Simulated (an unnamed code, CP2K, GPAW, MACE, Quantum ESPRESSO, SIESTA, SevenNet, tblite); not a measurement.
**A faulty CP2K run on bare YIn3 nanowire along [111] (31 atoms)**

Program: CP2K 2026.2, a calculation on a cell of 24 In and 7 Y, with vacuum.

input.inp reads:

```
&GLOBAL
  PROJECT cell
  RUN_TYPE ENERGY_FORCE
  PRINT_LEVEL LOW
&END GLOBAL
&FORCE_EVAL
  METHOD QS
  &DFT
    BASIS_SET_FILE_NAME BASIS_MOLOPT_UZH
    POTENTIAL_FILE_NAME POTENTIAL_UZH
    &MGRID
      CUTOFF 350
      REL_CUTOFF 50
    &END MGRID
    &QS
      EPS_DEFAULT 1.0E-12
    &END QS
    &SCF
      SCF_GUESS ATOMIC
      EPS_SCF 1.0E-06
      MAX_SCF 80
      ADDED_MOS 27
      &DIAGONALIZATION
        ALGORITHM STANDARD
      &END DIAGONALIZATION
      &SMEAR ON
        METHOD FERMI_DIRAC
        ELECTRONIC_TEMPERATURE [K] 580
      &END SMEAR
      &MIXING
        METHOD DIRECT_P_MIXING
        ALPHA 0.8
      &END MIXING
      &PRINT
        &RESTART OFF
        &END RESTART
      &END PRINT
    &END SCF
    &XC
      &XC_FUNCTIONAL PBE
      &END XC_FUNCTIONAL
    &END XC
    &PRINT
      &MULLIKEN ON
      &END MULLIKEN
      &LOWDIN ON
      &END LOWDIN
      &MO ON
        EIGENVALUES T
        OCCUPATION_NUMBERS T
        MO_INDEX_RANGE 184 207
        &EACH
          QS_SCF 0
        &END EACH
        ADD_LAST NUMERIC
      &END MO
    &END PRINT
  &END DFT
  &SUBSYS
    &CELL
      A 21.75807 0.00000 0.00000
      B 0.00000 21.38971 0.00000
      C 0.00000 0.00000 7.96743
    &END CELL
    &TOPOLOGY
      COORD_FILE_NAME structure.xyz
      COORD_FILE_FORMAT XYZ
    &END TOPOLOGY
    &KIND In
      BASIS_SET DZVP-MOLOPT-PBE-GTH-q13
      POTENTIAL GTH-PBE-q13
    &END KIND
    &KIND Y
      BASIS_SET DZVP-MOLOPT-PBE-GTH-q11
      POTENTIAL GTH-PBE-q11
    &END KIND
  &END SUBSYS
  &PRINT
    &FORCES ON
    &END FORCES
  &END PRINT
&END FORCE_EVAL
```

structure.xyz reads:

```xyz
31

In 9.19888 9.69874 2.72693
In 6.01175 9.77018 2.77792
In 7.67211 6.89048 2.72598
In 9.26829 5.91404 5.30750
Y 7.58660 8.78860 5.36726
In 9.19387 7.79591 7.93994
In 9.13774 15.41941 2.55109
Y 7.61968 12.48688 2.72446
In 5.96258 11.64049 5.31531
In 9.28613 11.65504 5.25946
[... 17 atom lines left out ...]
In 14.09118 14.51741 5.33603
Y 10.79548 14.51698 5.24743
In 12.50871 13.46632 7.93907
In 14.14840 10.66705 0.07051
```

Run with:

```console
> OMP_NUM_THREADS=2 cp2k.psmp -i input.inp > output.txt
```

Numbers of over 12 decimals in the logs are rounded to 6 here.

Output:

```text
CP2K| version string:                                       CP2K version 2026.2
 CP2K| Input file name                                                 input.inp
 GLOBAL| Basis set file name                                    BASIS_MOLOPT_UZH
 GLOBAL| Potential file name                                       POTENTIAL_UZH
 GLOBAL| Run type                                                   ENERGY_FORCE
 GLOBAL| Total number of message passing processes                             1
 GLOBAL| Number of threads for this process                                    2
 TOTAL NUMBERS AND MAXIMUM NUMBERS
  Total number of            - Atomic kinds:                                   2
                             - Atoms:                                         31
                             - Shell sets:                                    31
                             - Shells:                                       224
                             - Primitive Cartesian functions:                193
                             - Cartesian basis functions:                    937
                             - Spherical basis functions:                    782
  Maximum angular momentum of- Orbital basis functions:                        3
                             - Local part of the GTH pseudopotential:          4
                             - Non-local part of the GTH pseudopotential:      4
 SCF PARAMETERS         Density guess:                                    ATOMIC
                        max_scf:                                              80
                        eps_scf:                                        1.00E-06
                        added MOs                                        27    0
                        Mixing method:                           DIRECT_P_MIXING
                        Smear method:                                FERMI_DIRAC
                        Electronic temperature [K]:                        580.0
                        Electronic temperature [a.u.]:                  1.84E-03
                        Accuracy threshold:                             1.00E-10
 Extrapolation method: initial_guess
 Number of electrons:                                                        389
 Number of occupied orbitals:                                                195
 Number of molecular orbitals:                                               222
 Number of orbital functions:                                                782
 Number of independent orbital functions:                                    782
 SCF WAVEFUNCTION OPTIMIZATION
  Step     Update method    Convergence         Total energy    Change
     1 P_Mix/Diag. 0.80E+00     1.27069442     -1621.1782565760 -1.62E+03
     2 P_Mix/Diag. 0.80E+00     1.31871567     -1618.8592161530  2.32E+00
     3 P_Mix/Diag. 0.80E+00    48.94361699     -1599.1208764491  1.97E+01
[...]
79 P_Mix/Diag. 0.80E+00    84.91524268       885.6138005186 -2.47E+01
    80 P_Mix/Diag. 0.80E+00    84.46792259       912.2068689922  2.66E+01
  Leaving inner SCF loop after reaching    80 steps.
  Electronic density on regular grids:       -389.0000000001       -0.0000000001
  Core density on regular grids:              388.9999999996       -0.0000000004
  Total charge density on r-space grids:       -0.0000000005
  Total charge density g-space grids:          -0.0000000005
  Overlap energy of the core charge distribution:               1.88e-12
  Self energy of the core charge distribution:              -2661.888865
  Core Hamiltonian energy:                                    808.927250
  Hartree energy:                                            2970.080961
  Exchange-correlation energy:                               -204.909925
  Electronic entropic energy:                                  -0.00255572
  Fermi energy:                                               -10.330321
  Total energy:                                               912.206869
  Total energy (extrapolated to T->0):                        912.208147
 *   ___                                                                       *
 *  /   \                                                                      *
 * [ABORT]                                                                     *
 *  \___/     SCF run NOT converged. To continue the calculation regardless,   *
 *    |             please set the keyword IGNORE_CONVERGENCE_FAILURE.         *
 *  O/|                                                                        *
 * /| |                                                                        *
```

Elapsed: 7.7 min, on 2 threads of Arm Neoverse V2, shared host; peak memory 2.1 GiB.

Banners, paths, timers and routine set-up lines are dropped from the logs unmarked, and long logs keep their key lines alone; longer cuts are marked.

Q: Name the fault.

Mixing far too strong: mixer DIRECT_P_MIXING and mixing weight 0.8.

The run ended unconverged.

[Also dropped from logs without a mark: logging warnings of Python, and SIESTA's first energy breakdown and zero terms.]

[Logs are printed without paths, hosts, clocks, repeated set-up lines and the standing remarks that a program may print on its own settings, such as how far it seeks lower states.]

[Hosts, paths, dates, database ids (printed as entryN), source tags and the programs' standing remarks are cut or masked in the printed files.]

[This study's Quantum ESPRESSO runs used version 7.5.]
